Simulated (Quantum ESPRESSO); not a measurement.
# Bands by layer and vacuum level of bilayer T-SnBr2, part 2 of 8

How far below the vacuum do the levels of bilayer T-SnBr2 lie, and where along the normal do they sit?

Quantum ESPRESSO 7.5; DFT, PBEsol, plane waves, ultrasoft GBRV pseudopotentials, scalar-relativistic (the session's first sound run).

So far, gap on the k-mesh (eV): step 2 (the crystal that the slab is cut from) 1.83.

**3. Relaxation**

System of this step: SnBr2. The cell holds 6 atoms: 4 Br and 2 Sn. Its edges and angles: a = 4.330 Å, b = 4.330 Å, c = 24.906 Å, α = 90.0°, β = 90.0°, γ = 120.0°. It derives from SnBr2. How the cell was made: sheets cut from a layered crystal; 2 sheets. Regions: L1, 1 atom (1 Br); L2, 1 atom (1 Sn); L3, 1 atom (1 Br); rest, 3 atoms (2 Br and 1 Sn). Vacuum lies along c.

Levels and vacuum steps follow bond lengths, so the atoms are relaxed first. A dispersion term is on, which sets the spacing of the sheets.

The input, relax.in:

```
&control
  calculation = 'relax'
  prefix = 'pes'
  outdir = './tmp'
  pseudo_dir = './pp'
  tprnfor = .true.
  nstep = 45
  forc_conv_thr = 0.00117
/
&system
  ibrav = 0
  nat = 6
  ntyp = 2
  ecutwfc = 40.0
  ecutrho = 200.0
  occupations = 'smearing'
  nbnd = 36
  smearing = 'fd'
  degauss = 0.00147
  vdw_corr = 'dft-d3'
  dftd3_version = 4
/
&electrons
  conv_thr = 3.6e-08
  mixing_beta = 0.3
  electron_maxstep = 120
  mixing_mode = 'local-TF'
/
&ions
/
ATOMIC_SPECIES
Br 79.9040 br_pbesol_v1.4.uspp.F.UPF
Sn 118.7100 sn_pbesol_v1.4.uspp.F.UPF
CELL_PARAMETERS angstrom
 4.329809838 0.000000000 0.000000000
 -2.164904919 3.749725313 0.000000000
 0.000000000 0.000000000 24.905507494
ATOMIC_POSITIONS crystal
Br 0.333333333 0.666666667 0.698861788
Sn 0.000000000 0.000000000 0.631695880
Br 0.666666667 0.333333333 0.564529972
Br 0.333333333 0.666666667 0.435470028
Sn 0.000000000 0.000000000 0.368304120
Br 0.666666667 0.333333333 0.301138212
K_POINTS automatic
6 6 1 0 0 0
```

The run is started by

```bash
$ OMP_NUM_THREADS=1 mpirun -n 4 pw.x -nk 4 -in relax.in > relax.out
```

Log:

```text
[banner, memory and clock lines left out]
Program PWSCF v.7.5 starts

          URL

     Message from routine setup:
     using ibrav=0 with symmetry is DISCOURAGED, use correct ibrav instead

     G-vector sticks info

     bravais-lattice index     =            0
     lattice parameter (alat)  =       8.1822  a.u.
     unit-cell volume          =    2728.7282 (a.u.)^3
     number of atoms/cell      =            6
     number of atomic types    =            2
     number of electrons       =        56.00
     number of Kohn-Sham states=           36
     kinetic-energy cutoff     =      40.0000  Ry
     charge density cutoff     =     200.0000  Ry
     scf convergence threshold =      3.6E-08
     mixing beta               =       0.3000
     number of iterations used =            8  local-TF  mixing
     energy convergence thresh.=      1.0E-04
     force convergence thresh. =      1.2E-03
     Exchange-correlation= SLA  PW   PSX  PSC
                           (   1   4  10   8   0   0   0)
     nstep                     =           45

     celldm(1)=   8.182155  celldm(2)=   0.000000  celldm(3)=   0.000000
     celldm(4)=   0.000000  celldm(5)=   0.000000  celldm(6)=   0.000000

     crystal axes: (cart. coord. in units of alat)
               a(1) = (   1.000000   0.000000   0.000000 )
               a(2) = (  -0.500000   0.866025   0.000000 )
               a(3) = (   0.000000   0.000000   5.752102 )

     reciprocal axes: (cart. coord. in units 2 pi/alat)
               b(1) = (  1.000000  0.577350 -0.000000 )
               b(2) = (  0.000000  1.154701  0.000000 )
               b(3) = (  0.000000 -0.000000  0.173849 )

     PseudoPot. # 1 for Br read from file:
     ./pp/br_pbesol_v1.4.uspp.F.UPF
     Pseudo is Ultrasoft + core correction, Zval =  7.0
     Generated by new atomic code, or converted to UPF format
     Using radial grid of  879 points,  6 beta functions with:
                l(1) =   0
                l(2) =   0
                l(3) =   1
                l(4) =   1
                l(5) =   2
                l(6) =   2
     Q(r) pseudized with  8 coefficients,  rinner =    1.200   1.200   1.200
                                                       1.200   1.200

     PseudoPot. # 2 for Sn read from file:
     ./pp/sn_pbesol_v1.4.uspp.F.UPF
     Pseudo is Ultrasoft + core correction, Zval = 14.0
     Generated by new atomic code, or converted to UPF format
     Using radial grid of  891 points,  6 beta functions with:
                l(1) =   0
                l(2) =   0
                l(3) =   1
                l(4) =   1
                l(5) =   2
                l(6) =   2
     Q(r) pseudized with  8 coefficients,  rinner =    1.350   1.350   1.350
                                                       1.350   1.350

     atomic species   valence    mass     pseudopotential
     Br                7.00    79.90400     Br( 1.00)
     Sn               14.00   118.71000     Sn( 1.00)

     12 Sym. Ops., with inversion, found

   Cartesian axes

     site n.     atom                  positions (alat units)
         1        Br     tau(   1) = (  -0.0000000   0.5773503   4.0199242  )
         2        Sn     tau(   2) = (   0.0000000   0.0000000   3.6335791  )
         3        Br     tau(   3) = (   0.5000000   0.2886751   3.2472339  )
         4        Br     tau(   4) = (  -0.0000000   0.5773503   2.5048680  )
         5        Sn     tau(   5) = (   0.0000000   0.0000000   2.1185228  )
         6        Br     tau(   6) = (   0.5000000   0.2886751   1.7321777  )

     DFT-D3 Dispersion Correction (3-body terms):
       Reference C6 values for interpolation:

         atom   Coordination number   C6
         Br         0.000           334.26
         Br         0.997           338.48
         Sn         0.000          1255.14
         Sn         0.951          1084.09
         Sn         1.950          1010.83
         Sn         2.926           818.29
         Sn         3.912           672.20

       Values used:

         atom   Coordination number  R0_AB[au]  C6      C8
         Br         2.306            3.181    338.47  21401.43
         Sn         4.597            3.957    672.22  84370.63
         Br         2.364            3.181    338.47  21401.43
         Br         2.364            3.181    338.47  21401.43
         Sn         4.597            3.957    672.22  84370.63
         Br         2.306            3.181    338.47  21401.43

         Molecular C6 ( Ry / a.u.^6 ) =     15690.29

     number of k points=     7  Fermi-Dirac smearing, width (Ry)=  0.0015
                       cart. coord. in units 2pi/alat
        k(    1) = (   0.0000000   0.0000000   0.0000000), wk =   0.0555556
        k(    2) = (   0.0000000   0.1924501   0.0000000), wk =   0.3333333
        k(    3) = (   0.0000000   0.3849002   0.0000000), wk =   0.3333333
        k(    4) = (   0.0000000  -0.5773503   0.0000000), wk =   0.1666667
        k(    5) = (   0.1666667   0.2886751   0.0000000), wk =   0.3333333
        k(    6) = (   0.1666667   0.4811252   0.0000000), wk =   0.6666667
        k(    7) = (   0.3333333   0.5773503   0.0000000), wk =   0.1111111

     Dense  grid:   130459 G-vectors     FFT dimensions: (  40,  40, 216)

     Smooth grid:    93489 G-vectors     FFT dimensions: (  36,  36, 192)

     Initial potential from superposition of free atoms

     starting charge      53.9998, renormalised to      56.0000

     negative rho (up, down):  2.627E-04 0.000E+00
     Starting wfcs are   34 randomized atomic wfcs +    2 random wfcs

     per-process dynamical memory:   106.1 Mb

     Self-consistent Calculation

     iteration #  1     ecut=    40.00 Ry     beta= 0.30
     Davidson diagonalization with overlap
     ethr =  1.00E-02,  avg # of iterations =  7.3

     Threshold (ethr) on eigenvalues was too large:
     Diagonalizing with lowered threshold

     Davidson diagonalization with overlap
     ethr =  9.54E-04,  avg # of iterations =  1.9

     negative rho (up, down):  2.453E-04 0.000E+00

     total energy              =    -480.43852054 Ry
     estimated scf accuracy    <       0.57002350 Ry

     iteration #  2     ecut=    40.00 Ry     beta= 0.30
     Davidson diagonalization with overlap
     ethr =  1.02E-03,  avg # of iterations =  1.4

     negative rho (up, down):  1.486E-03 0.000E+00

     total energy              =    -480.13372111 Ry
     estimated scf accuracy    <       0.41214934 Ry

     iteration #  3     ecut=    40.00 Ry     beta= 0.30
     Davidson diagonalization with overlap
     ethr =  7.36E-04,  avg # of iterations =  2.4

[...]
k = 0.3333 0.5774 0.0000 ( 11700 PWs)   bands (ev):

[...]
3.0831   3.1526   5.6231   6.2605

     the Fermi energy is    -0.7053 ev

!    total energy              =    -480.26197761 Ry
[...]
smearing contrib. (-TS)   =      -0.00000000 Ry
     internal energy E=F+TS    =    -480.26197761 Ry

     The total energy is F=E-TS. E is the sum of the following terms:
     one-electron contribution =   -1637.97438038 Ry
     hartree contribution      =     835.76152296 Ry
     xc contribution           =    -163.58651202 Ry
     ewald contribution        =     485.61261023 Ry
     DFT-D3 Dispersion         =      -0.07521840 Ry

     convergence has been achieved in  14 iterations

[...]
Forces acting on atoms (cartesian axes, Ry/au):

[...]
atom    5 type  2   force =     0.00000000    0.00000000    0.00169747
     atom    6 type  1   force =     0.00000000    0.00000000   -0.00031602

     Total force =     0.004198     Total SCF correction =     0.000018
     Energy error            =      1.6E-04 Ry
     Gradient error          =      2.4E-03 Ry/Bohr

     number of scf cycles    =  14
     number of bfgs steps    =  13

     energy             old  =    -480.2618165072 Ry
     energy             new  =    -480.2619776082 Ry

     CASE: energy            _new < energy            _old

     new trust radius        =       0.0393133940 bohr
     new conv_thr            =       0.0000000006 Ry

ATOMIC_POSITIONS (crystal)
[...]
Sn               0.0000000000        0.0000000000        0.3708454308
Br               0.6666666670        0.3333333330        0.3059215688

     XML data file
     NEW-OLD atomic charge density approx. for the potential

[...]
per-process dynamical memory:   121.6 Mb

     Self-consistent Calculation

[...]
total energy              =    -480.26221290 Ry
[...]
iteration #  8     ecut=    40.00 Ry     beta= 0.30
     Davidson diagonalization with overlap
     ethr =  5.40E-09,  avg # of iterations =  3.7

[...]
total energy              =    -480.26221802 Ry
     estimated scf accuracy    <       0.00000195 Ry

     iteration #  9     ecut=    40.00 Ry     beta= 0.30
     Davidson diagonalization with overlap
     ethr =  3.48E-09,  avg # of iterations =  5.0

     negative rho (up, down):  6.078E-05 0.000E+00

     total energy              =    -480.26221838 Ry
     estimated scf accuracy    <       0.00000025 Ry

     iteration # 10     ecut=    40.00 Ry     beta= 0.30
     Davidson diagonalization with overlap
     ethr =  4.52E-10,  avg # of iterations =  6.7

     negative rho (up, down):  5.336E-05 0.000E+00

     total energy              =    -480.26221865 Ry
     estimated scf accuracy    <       0.00000013 Ry

     iteration # 11     ecut=    40.00 Ry     beta= 0.30
     Davidson diagonalization with overlap
     ethr =  2.33E-10,  avg # of iterations =  1.6

     negative rho (up, down):  9.923E-05 0.000E+00

     total energy              =    -480.26221875 Ry
     estimated scf accuracy    <       0.00000008 Ry

     iteration # 12     ecut=    40.00 Ry     beta= 0.30
     Davidson diagonalization with overlap
     ethr =  1.42E-10,  avg # of iterations =  3.7

     negative rho (up, down):  1.010E-04 0.000E+00

     total energy              =    -480.26221879 Ry
     estimated scf accuracy    <          3.5E-09 Ry

     iteration # 13     ecut=    40.00 Ry     beta= 0.30
     Davidson diagonalization with overlap
     ethr =  6.20E-12,  avg # of iterations = 12.3

     negative rho (up, down):  1.015E-04 0.000E+00

     total energy              =    -480.26221881 Ry
     estimated scf accuracy    <          3.1E-09 Ry

     iteration # 14     ecut=    40.00 Ry     beta= 0.30
     Davidson diagonalization with overlap
     ethr =  5.45E-12,  avg # of iterations =  1.0

     negative rho (up, down):  1.013E-04 0.000E+00

     total energy              =    -480.26221880 Ry
     estimated scf accuracy    <          3.5E-09 Ry

     iteration # 15     ecut=    40.00 Ry     beta= 0.30
     Davidson diagonalization with overlap
     ethr =  5.45E-12,  avg # of iterations =  2.0

     negative rho (up, down):  1.033E-04 0.000E+00

     End of self-consistent calculation

          k = 0.0000 0.0000 0.0000 ( 11633 PWs)   bands (ev):

[...]
2.1986   2.1986   4.4473   4.5876

          k = 0.0000 0.1925 0.0000 ( 11646 PWs)   bands (ev):

[...]
2.3828   2.4613   4.7566   4.8835

          k = 0.0000 0.3849 0.0000 ( 11660 PWs)   bands (ev):

[...]
2.8679   2.9988   4.7529   5.0555

          k = 0.0000-0.5774 0.0000 ( 11686 PWs)   bands (ev):

[...]
3.0876   3.3635   4.4823   4.8343

          k = 0.1667 0.2887 0.0000 ( 11646 PWs)   bands (ev):

[...]
2.8435   2.8588   5.2301   5.2308

          k = 0.1667 0.4811 0.0000 ( 11672 PWs)   bands (ev):

   -21.9949 -21.9949 -21.9827 -21.9827 -21.9784 -21.9783 -21.9701 -21.9701
   -21.9624 -21.9624 -15.3800 -15.3585 -15.2414 -15.2205  -7.7569  -7.7480
    -5.0072  -4.8360  -4.4986  -4.3850  -3.9912  -3.9152  -3.3085  -3.1449
    -2.9609  -2.9057  -1.5730  -1.5047   2.0136   2.1303   2.6614   2.7875
     3.0414   3.2193   4.9338   5.3348

          k = 0.3333 0.5774 0.0000 ( 11700 PWs)   bands (ev):

   -21.9895 -21.9895 -21.9894 -21.9894 -21.9767 -21.9766 -21.9666 -21.9666
   -21.9666 -21.9666 -15.2691 -15.2691 -15.2681 -15.2681  -7.8013  -7.7784
    -4.8481  -4.8481  -4.6791  -4.6791  -4.4081  -4.2666  -3.2343  -3.2343
    -2.9409  -2.9409  -1.4860  -1.2886   2.4944   2.4944   2.8118   2.8118
     3.0856   3.1590   5.6184   6.2589

     the Fermi energy is    -0.7055 ev

!    total energy              =    -480.26221881 Ry
     estimated scf accuracy    <          3.6E-10 Ry
     smearing contrib. (-TS)   =      -0.00000000 Ry
     internal energy E=F+TS    =    -480.26221881 Ry

     The total energy is F=E-TS. E is the sum of the following terms:
     one-electron contribution =   -1649.82718252 Ry
     hartree contribution      =     841.69257117 Ry
     xc contribution           =    -163.58943377 Ry
     ewald contribution        =     491.53730773 Ry
     DFT-D3 Dispersion         =      -0.07548143 Ry

     convergence has been achieved in  15 iterations

     negative rho (up, down):  1.033E-04 0.000E+00

     Forces acting on atoms (cartesian axes, Ry/au):

     atom    1 type  1   force =     0.00000000    0.00000000    0.00070475
     atom    2 type  2   force =     0.00000000   -0.00000000   -0.00202941
     atom    3 type  1   force =    -0.00000000   -0.00000000   -0.00247323
     atom    4 type  1   force =     0.00000000    0.00000000    0.00247323
     atom    5 type  2   force =    -0.00000000    0.00000000    0.00202941
     atom    6 type  1   force =    -0.00000000   -0.00000000   -0.00070475

     Total force =     0.004633     Total SCF correction =     0.000128
     Energy error            =      2.4E-04 Ry
     Gradient error          =      2.5E-03 Ry/Bohr

     number of scf cycles    =  15
     number of bfgs steps    =  14

     energy             old  =    -480.2619776082 Ry
     energy             new  =    -480.2622188101 Ry

     CASE: energy            _new < energy            _old

     new trust radius        =       0.0589700910 bohr
     new conv_thr            =       0.0000000008 Ry

ATOMIC_POSITIONS (crystal)
Br               0.3333333330        0.6666666670        0.6928254702
Sn              -0.0000000000        0.0000000000        0.6280645918
Br               0.6666666670        0.3333333330        0.5629952799
Br               0.3333333330        0.6666666670        0.4370047201
Sn               0.0000000000        0.0000000000        0.3719354082
Br               0.6666666670        0.3333333330        0.3071745298

     XML
```

Run time: 11 min. Hardware: 4 MPI ranks of AMD EPYC 9R14 (Zen 4), shared host; 45 min of CPU time.

Step by step:

```tsv
step	energy less that of the first step (eV)	largest force (eV/Å)
1	0.0000	0.1872
2	-0.0021	0.1762
3	-0.0041	0.1635
4	-0.0069	0.1450
5	-0.0103	0.1176
6	-0.0137	0.0766
7	-0.0156	0.0493
8	-0.0158	0.0516
9	-0.0160	0.0534
10	-0.0164	0.0545
11	-0.0170	0.0563
12	-0.0180	0.0579
13	-0.0194	0.0600
14	-0.0216	0.0621
15	-0.0249	0.0636
16	-0.0297	0.0646
17	-0.0362	0.0730
18	-0.0441	0.0869
19	-0.0487	0.1057
20	-0.0493	0.0918
21	-0.0505	0.0633
22	-0.0517	0.0085
```

The atoms that moved most (Å):

```tsv
atom	dx	dy	dz	length
Br6	0.000	0.000	0.334	0.334
Br1	0.000	0.000	-0.334	0.334
Sn2	0.000	0.000	-0.281	0.281
Sn5	0.000	0.000	0.281	0.281
Br3	0.000	0.000	-0.223	0.223
Br4	0.000	0.000	0.223	0.223
```

The relaxed structure:

```xyz
6
Lattice="4.3298 0.0000 0.0000 -2.1649 3.7497 0.0000 0.0000 0.0000 24.9055" Properties=species:S:1:pos:R:3
Br    0.0000    2.4998   17.0719
Sn    0.0000    0.0000   15.4519
Br    2.1649    1.2499   13.8370
Br    0.0000    2.4998   11.0685
Sn    0.0000    0.0000    9.4536
Br    2.1649    1.2499    7.8337
```

This step gave:

* free energy: -6534.3272 eV
* Fermi energy: -0.7120 eV
* gap on the k-mesh: 1.730 eV

The relaxation ends 8.6 meV an atom lower, with a largest force of 0.0085 eV/Å.

[end of part 2 of 8]

[Logs are printed without paths, hosts, clocks, repeated set-up lines and the standing remarks that a program may print on its own settings, such as how far it seeks lower states.]

[Hosts, paths, dates, database ids (printed as entryN), source tags and the programs' standing remarks are cut or masked in the printed files.]

[Maps of the electrostatic potential energy from the unnamed code leave out the sawtooth potential of an applied field or a dipole correction, so their vacuum need not be flat; work functions include it.]
